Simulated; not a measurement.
## Cost against accuracy in the optics of Li2HfF6

Settings are changed, step by step, from a base run on Li2HfF6.

Calculated with an electronic-structure code; DFT, PBE, plane-wave PAW, default files, scalar-relativistic, independent-particle optical response without local fields.

## 1. The starting structure

Symmetry: P-31m, No. 162, trigonal system. The conventional cell has a = 4.975 Å, b = 4.975 Å, c = 4.645 Å, α = 90.00°, β = 90.00°, γ = 120.00°. Nearest to Hf lie 6 F at 2.02 Å. F has 1 Hf at 2.02 Å and 2 Li at 2.02 Å nearest. Nearest to Li lie 6 F at 2.02 Å. Farther neighbours and most contacts between anions are not listed.

As a file:

```cif
data_structure
_symmetry_space_group_name_H-M 'P 1'
_symmetry_Int_Tables_number 1
_cell_length_a 4.9748
_cell_length_b 4.9748
_cell_length_c 4.6449
_cell_angle_alpha 90.000
_cell_angle_beta 90.000
_cell_angle_gamma 120.000
_cell_volume 99.55
loop_
_atom_site_label
_atom_site_type_symbol
_atom_site_fract_x
_atom_site_fract_y
_atom_site_fract_z
_atom_site_occupancy
Hf1 Hf 0.00000 0.00000 0.00000 1
F2 F 0.00000 0.67220 0.74460 1
F3 F 0.32780 0.32780 0.74460 1
F4 F 0.67220 0.00000 0.74460 1
F5 F 0.32780 0.00000 0.25540 1
F6 F 0.67220 0.67220 0.25540 1
F7 F 0.00000 0.32780 0.25540 1
Li8 Li 0.66667 0.33333 0.50000 1
Li9 Li 0.33333 0.66667 0.50000 1
```

## 2. Spectrum

With the density converged, the vertical transitions are summed over the zone.

Input file input.yaml:

```yaml
crystal:
  lattice:
    - [4.9748, 0.0, 0.0]
    - [-2.4874, 4.3083031787, 0.0]
    - [0.0, 0.0, 4.6449]
  atoms:
    - { symbol: Hf, position: [0.0, 0.0, 0.0] }
    - { symbol: F, position: [0.0, 0.6722, 0.7446] }
    - { symbol: F, position: [0.3278, 0.3278, 0.7446] }
    - { symbol: F, position: [0.6722, 0.0, 0.7446] }
    - { symbol: F, position: [0.3278, 0.0, 0.2554] }
    - { symbol: F, position: [0.6722, 0.6722, 0.2554] }
    - { symbol: F, position: [0.0, 0.3278, 0.2554] }
    - { symbol: Li, position: [0.6666666667, 0.3333333333, 0.5] }
    - { symbol: Li, position: [0.3333333333, 0.6666666667, 0.5] }
kpoints:
  mp_grid: { grid: [5, 5, 5] }
scf:
  occupations: { method: fixed }
hamiltonian:
  xc: pbe
  pseudopotentials: { kind: paw }
output:
  optics:
    e_range: [0, 14]
    de: 0.05
    sigma: 0.1
    nscf_kmesh: { grid: [6, 6, 5] }
    bands: { spectra_wanted_up_to: 14 }
```

The run is started by

```console
$ dft run input.yaml --threads 4 --pin off --max-ram 8192MiB --backend cpu --events-out ev --progress --plain --runs-dir out
```

Numbers of over 12 decimals in the logs are rounded to 6 here.

Output:

```text
[...]
Crystal: 9 atoms, lattice volume = 99.554 Å³
Basis set: ecut = 420 eV, 1941 PW (Γ)
Bands: 46, of which v1, the nominal top of the filled ones, is band 37 counted from 1 (36 counted from 0)
[...]
Space group: P-31m (ITA 162), of the structure as read, at distance tolerance 4.6e-5 Å
k-points: 19 of 125
[...]
preconditioner: auto → Resta (q_TF=auto, 2.597 Å⁻¹)  ε∞=3.5  [insulator: Δε(μ)=7.633 eV  Ē_g=19.272 eV  n_scr=26 (ndim 8)  ℏωp=30.7 eV  f_vac=0.084  ε∞_Penn≈3.5]
[...]
SCF 1 converged in 10 iterations: F = -20995.201364 eV  dr2 = 6.70e-13
[...]
SCF converged after 10 iterations
Free energy (F): -20995.201364 eV
[...]
Fermi energy:    3.068905 eV
[...]
(head of the table of spectra)
# eps_inf(xx yy zz) = 2.474110 2.474110 2.497560
# eps_inf_bands = all
# eps_inf_summed_bands(xx yy zz) = 2.303077 2.303077 2.321043
# eps_inf_completed(xx yy zz) = 2.474110 2.474110 2.497560
# k_sum = mesh_cells
# eps2_relative_error = 0.0012
# eps_inf_relative_error = 0.0043
# f_sum_n_eff(xx yy zz) = 26.507586 26.507586 26.053899 of n_electrons = 74.000000
# f_sum_n_eff_momentum_only(xx yy zz) = 22.736066 22.736066 22.410529
# n_bands = 65
# n_bands_set_by = photon_energy
# valid_up_to_ev = 24.561923
# evaluated_top_ev = 86.700000
# all_electron_strengths = true
# band_completion = completed
# lanczos_steps = 9
# wanted_up_to_ev = 14.000000
# change_inside_cells = 0.0012 (estimated)
```

The job ended after 36 s (4 threads of AMD EPYC 7R13 (Zen 3), shared host; peak memory 1.5 GiB; 2.3 min of CPU time).

Read-outs, printed or worked out from the files:

| Quantity | Value |
| --- | --- |
| electronic dielectric constant ε∞, mean over x, y and z (by symmetry where fewer were run) | 2.482 |
| absorption onset, first axis (α over 10⁴ cm⁻¹, or the direct gap if that lies higher) | 7.723 eV |
| main peak of Im epsilon, first axis | 8.393 eV |
| least direct gap on the mesh | 7.722 eV |
| bands summed | 65 |
| spectra valid up to | 24.56 eV |
| program's estimate of the k-sum error in Im epsilon | 0.12 % |
| electrons in the f-sum | 26.51 |

The Im ε has structure finer than the step of the table below, so its rows give means over 0.5 eV, whole bins alone (the curve runs from 0 to 14 eV). Peaks (eV: height): E ∥ x or y 8.40: 5.01, 12.45: 3.31; E ∥ z 7.95: 4.28, 11.90: 3.44.

Table of Im ε by photon energy; means over each step:

```csv
photon energy (eV),E ∥ x or y,E ∥ z
7.0,0,0
7.5,0.00814,0.120
8.0,2.41,3.35
8.5,4.01,3.19
9.0,1.94,1.95
9.5,1.33,1.52
10.0,1.09,1.18
10.5,1.13,1.07
11.0,1.15,1.08
11.5,1.92,1.76
12.0,2.81,3.30
12.5,3.19,3.32
13.0,2.63,2.35
13.5,1.71,1.94
```

## 3. Functional LDA

Another local or semilocal functional on the same cell shows how much of the result is the choice of functional.

This step: DFT, LDA, plane-wave PAW, default files, scalar-relativistic, independent-particle optical response without local fields.

input.yaml: that of step 2 with these lines changed.

```diff
@@ -20,3 +20,3 @@
 hamiltonian:
-  xc: pbe
+  xc: lda
   pseudopotentials: { kind: paw }
```

Output:

```text
[...]
Crystal: 9 atoms, lattice volume = 99.554 Å³
Basis set: ecut = 420 eV, 1941 PW (Γ)
Bands: 46, of which v1, the nominal top of the filled ones, is band 37 counted from 1 (36 counted from 0)
[...]
k-points: 19 of 125
[...]
SCF 1 converged in 11 iterations: F = -20657.167544 eV  dr2 = 5.08e-13
[...]
SCF converged after 11 iterations
Free energy (F): -20657.167544 eV
[...]
Fermi energy:    2.651098 eV
[...]
(head of the table of spectra)
# eps_inf(xx yy zz) = 2.546407 2.546407 2.572159
# eps_inf_bands = all
# eps_inf_summed_bands(xx yy zz) = 2.382940 2.382940 2.403585
# eps_inf_completed(xx yy zz) = 2.546407 2.546407 2.572159
# k_sum = mesh_cells
# eps2_relative_error = 0.0013
# eps_inf_relative_error = 0.0041
# f_sum_n_eff(xx yy zz) = 27.132041 27.132041 26.716653 of n_electrons = 74.000000
# f_sum_n_eff_momentum_only(xx yy zz) = 23.361051 23.361051 23.071744
# n_bands = 66
# n_bands_set_by = photon_energy
# valid_up_to_ev = 24.779666
# evaluated_top_ev = 86.400000
# all_electron_strengths = true
# band_completion = completed
# lanczos_steps = 9
# wanted_up_to_ev = 14.000000
# change_inside_cells = 0.0011 (estimated)
```

Elapsed: 36 s, on 4 threads; peak memory 1.4 GiB; 2.3 min of CPU time.

This step gave:

| Quantity | Value |
| --- | --- |
| electronic dielectric constant ε∞, mean over x, y and z (by symmetry where fewer were run) | 2.555 |
| absorption onset, first axis (α over 10⁴ cm⁻¹, or the direct gap if that lies higher) | 7.553 eV |
| main peak of Im epsilon, first axis | 8.240 eV |
| least direct gap on the mesh | 7.539 eV |
| bands summed | 66 |
| spectra valid up to | 24.78 eV |
| program's estimate of the k-sum error in Im epsilon | 0.13 % |
| electrons in the f-sum | 27.13 |

The Im ε, E ∥ x or y has structure finer than the step of the table below, so its rows give means over 0.5 eV, whole bins alone (the curve runs from 0 to 14 eV). Peaks (eV: height): base run 8.40: 5.01, 12.45: 3.31; functional LDA 8.25: 5.36, 12.40: 3.59.

The runs together, line E ∥ x or y. Table of Im ε, E ∥ x or y by photon energy; means over each step:

| photon energy (eV) | base run | functional LDA |
| --- | --- | --- |
| 7.0 | 0 | 0 |
| 7.5 | 0.00814 | 0.237 |
| 8.0 | 2.41 | 3.99 |
| 8.5 | 4.01 | 3.40 |
| 9.0 | 1.94 | 1.85 |
| 9.5 | 1.33 | 1.40 |
| 10.0 | 1.09 | 1.21 |
| 10.5 | 1.13 | 1.18 |
| 11.0 | 1.15 | 1.26 |
| 11.5 | 1.92 | 2.25 |
| 12.0 | 2.81 | 2.98 |
| 12.5 | 3.19 | 3.26 |
| 13.0 | 2.63 | 2.39 |
| 13.5 | 1.71 | 1.50 |

ε∞ goes from 2.48 to 2.55, the least direct gap goes from 7.72 to 7.54 eV, the onset goes from 7.72 to 7.55 eV and the main peak goes from 8.39 to 8.24 eV, at about the same cost.

## 4. Functional r2SCAN

The geometry of step 2 again, with the functional and the cutoff changed.

One rung up from the GGA: a meta-GGA.

This step: DFT, r2SCAN, plane-wave PAW, default files, scalar-relativistic, independent-particle optical response without local fields.

input.yaml: that of step 3 with these lines changed.

```diff
@@ -20,3 +20,3 @@
 hamiltonian:
-  xc: lda
+  xc: r2scan
   pseudopotentials: { kind: paw }
```

Total energies of two functionals don't compare. The cutoff isn't typed and follows the default for these files.

Output:

```text
[...]
Crystal: 9 atoms, lattice volume = 99.554 Å³
Basis set: ecut = 500 eV, 2495 PW (Γ), exchange–correlation on 160×160×144 points (64 copies of the dense FFT grid, shifted against one another)
Bands: 46, of which v1, the nominal top of the filled ones, is band 37 counted from 1 (36 counted from 0)
[...]
k-points: 19 of 125
[...]
SCF 1 converged in 10 iterations: F = -21017.864633 eV  dr2 = 2.62e-12
[...]
SCF converged after 10 iterations
Free energy (F): -21017.864633 eV
[...]
Fermi energy:    2.430648 eV
[...]
(head of the table of spectra)
# eps_inf(xx yy zz) = 2.328972 2.328972 2.348118
# eps_inf_bands = all
# eps_inf_summed_bands(xx yy zz) = 2.152433 2.152433 2.166462
# eps_inf_completed(xx yy zz) = 2.328972 2.328972 2.348118
# k_sum = mesh_cells
# eps2_relative_error = 0.0017
# eps_inf_relative_error = 0.0047
# f_sum_n_eff(xx yy zz) = 26.603763 26.603763 26.159507 of n_electrons = 74.000000
# f_sum_n_eff_momentum_only(xx yy zz) = 21.258016 21.258016 20.956084
# n_bands = 64
# n_bands_set_by = photon_energy
# valid_up_to_ev = 24.973286
# loss_band_truncation_warned_of = loss_summed_bands_xx loss_summed_bands_yy
# evaluated_top_ev = 88.550000
# all_electron_strengths = true
# band_completion = completed
# lanczos_steps = 9
# wanted_up_to_ev = 14.000000
# change_inside_cells = 0.0007 (estimated)
```

It took 50 s on 4 threads; peak memory 1.7 GiB; 3.2 min of CPU time.

Numbers from this step:

| Quantity | Value |
| --- | --- |
| electronic dielectric constant ε∞, mean over x, y and z (by symmetry where fewer were run) | 2.335 |
| absorption onset, first axis (α over 10⁴ cm⁻¹, or the direct gap if that lies higher) | 8.378 eV |
| main peak of Im epsilon, first axis | 9.045 eV |
| least direct gap on the mesh | 8.378 eV |
| bands summed | 64 |
| spectra valid up to | 24.97 eV |
| program's estimate of the k-sum error in Im epsilon | 0.17 % |
| electrons in the f-sum | 26.60 |

The Im ε, E ∥ x or y has structure finer than the step of the table below, so its rows give means over 0.5 eV, whole bins alone (the curve runs from 0 to 14 eV). Peaks (eV: height): base run 8.40: 5.01, 12.45: 3.31; functional r2SCAN 9.05: 4.61, 13.25: 3.18.

The runs together, line E ∥ x or y. Table of Im ε, E ∥ x or y by photon energy; means over each step:

```
photon energy (eV)  base run  functional r2SCAN
               7.0         0                  0
               7.5   0.00814                  0
               8.0      2.41             4.1e-5
               8.5      4.01               1.02
               9.0      1.94               4.06
               9.5      1.33               1.98
              10.0      1.09               1.25
              10.5      1.13              0.996
              11.0      1.15              0.902
              11.5      1.92               1.04
              12.0      2.81               1.21
              12.5      3.19               2.26
              13.0      2.63               2.92
              13.5      1.71               2.89
```

ε∞ goes from 2.48 to 2.34, the least direct gap goes from 7.72 to 8.38 eV, the onset goes from 7.72 to 8.38 eV and the main peak goes from 8.39 to 9.04 eV, at 1.4 times the base run's time.

## 5. Static response with local fields, r2SCAN

Perturbation theory gives the static response with local fields and the functional's kernel, and it needs no empty bands.

This step: DFT, r2SCAN, plane-wave PAW, default files, scalar-relativistic, static field response by perturbation theory with local fields.

input.yaml: that of step 4 with these lines changed.

```diff
@@ -22,8 +22,2 @@
   pseudopotentials: { kind: paw }
-output:
-  optics:
-    e_range: [0, 14]
-    de: 0.05
-    sigma: 0.1
-    nscf_kmesh: { grid: [6, 6, 5] }
-    bands: { spectra_wanted_up_to: 14 }
+dielectric: {}
```

Output:

```text
[...]
Crystal: 9 atoms, lattice volume = 99.554 Å³
Basis set: ecut = 500 eV, 2495 PW (Γ), exchange–correlation on 160×160×144 points (64 copies of the dense FFT grid, shifted against one another)
Bands: 46, of which v1, the nominal top of the filled ones, is band 37 counted from 1 (36 counted from 0)
[...]
k-points: 39 of 125 (irreducible under 2 space group operations, time reversal used)
[...]
SCF 1 converged in 10 iterations: F = -21017.864633 eV  dr2 = 2.59e-12
[...]
DFPT response loops at Γ: preconditioner auto → none (the input reference at scf.mixing.eps_inf says where Resta's filter doesn't serve); β = 0.50; Broyden in place of MSR1
SCF converged after 10 iterations
Free energy (F): -21017.864633 eV
[...]
Fermi energy:    2.430648 eV
[...]
ε∞ (high-frequency dielectric tensor):
[...]
```

Elapsed: 43 s, on 4 threads; peak memory 1.9 GiB.

This step gave:

```
electronic dielectric constant ε∞, mean over x, y and z (by symmetry where fewer were run) : 2.215
```

ε∞ with local fields:

```
2.21 0.00 0.00
0.00 2.21 0.00
0.00 0.00 2.23
```

Diagonal elements. Born, by row:

| atom | Z*xx (e) | Z*yy (e) | Z*zz (e) |
| --- | --- | --- | --- |
| Hf1 | 4.468 | 4.468 | 4.526 |
| F2 | -0.959 | -1.3 | -1.165 |
| F3 | -0.959 | -1.3 | -1.165 |
| F4 | -1.47 | -0.788 | -1.165 |
| F5 | -1.47 | -0.788 | -1.165 |
| F6 | -0.959 | -1.3 | -1.165 |
| F7 | -0.959 | -1.3 | -1.165 |
| Li8 | 1.154 | 1.154 | 1.232 |
| Li9 | 1.154 | 1.154 | 1.232 |

The principal values of the ε∞ with local fields are 2.21, 2.21 and 2.23.

## 6. Runs side by side

Missteps, static runs and runs along another axis are left out of this table.

Times are for 4 threads of AMD EPYC 7R13 (Zen 3), shared host. The series side by side:

```
no.                run  electronic dielectric constant ε∞, mean over x, y and z (by symmetry where fewer were run)  least direct gap on the mesh (eV)  absorption onset, first axis (α over 10⁴ cm⁻¹, or the direct gap if that lies higher) (eV)  main peak of Im epsilon, first axis (eV)  time  memory (GiB)
  1           spectrum                                                                                       2.482                              7.722                                                                                       7.723                                     8.393  36 s           1.5
  2     functional LDA                                                                                       2.555                              7.539                                                                                       7.553                                     8.240  36 s           1.4
  3  functional r2SCAN                                                                                       2.335                              8.378                                                                                       8.378                                     9.045  50 s           1.7
```

## 7. What came out

| Quantity | Value |
| --- | --- |
| electronic dielectric constant ε∞, mean over x, y and z (by symmetry where fewer were run) (independent particles) | 2.48 |
| absorption onset, first axis (α over 10⁴ cm⁻¹, or the direct gap if that lies higher) | 7.72 eV |
| main peak of Im epsilon, first axis | 8.39 eV |
| electronic dielectric constant ε∞, mean over x, y and z (by symmetry where fewer were run) (static response with local fields, r2SCAN) | 2.22 |

**Reading.** ε∞ moves most in “functional r2SCAN” (-6 %) and “functional LDA” (+3 %). Absorption passes 10⁴ cm⁻¹ from the direct gap on, 7.72 eV, in the ultraviolet, so the visible is passed. Across the runs of step 6 the electronic dielectric constant ε∞, mean over x, y and z (by symmetry where fewer were run) runs from 2.34 (functional r2SCAN) to 2.55 (functional LDA). In the base spectrum excitons and phonon-assisted transitions are missing, and so are local fields; PBE gaps are as a rule too small, which pulls the onset down and ε∞ up. In the base run ε includes the program's bounded estimate of what the bands above those summed add. Spin-orbit coupling is left out although heavy atoms are present.

[Logs are printed without paths, hosts, clocks, repeated set-up lines and the standing remarks that a program may print on its own settings, such as how far it seeks lower states.]

[Hosts, paths, dates, database ids (printed as entryN), source tags and the programs' standing remarks are cut or masked in the printed files.]
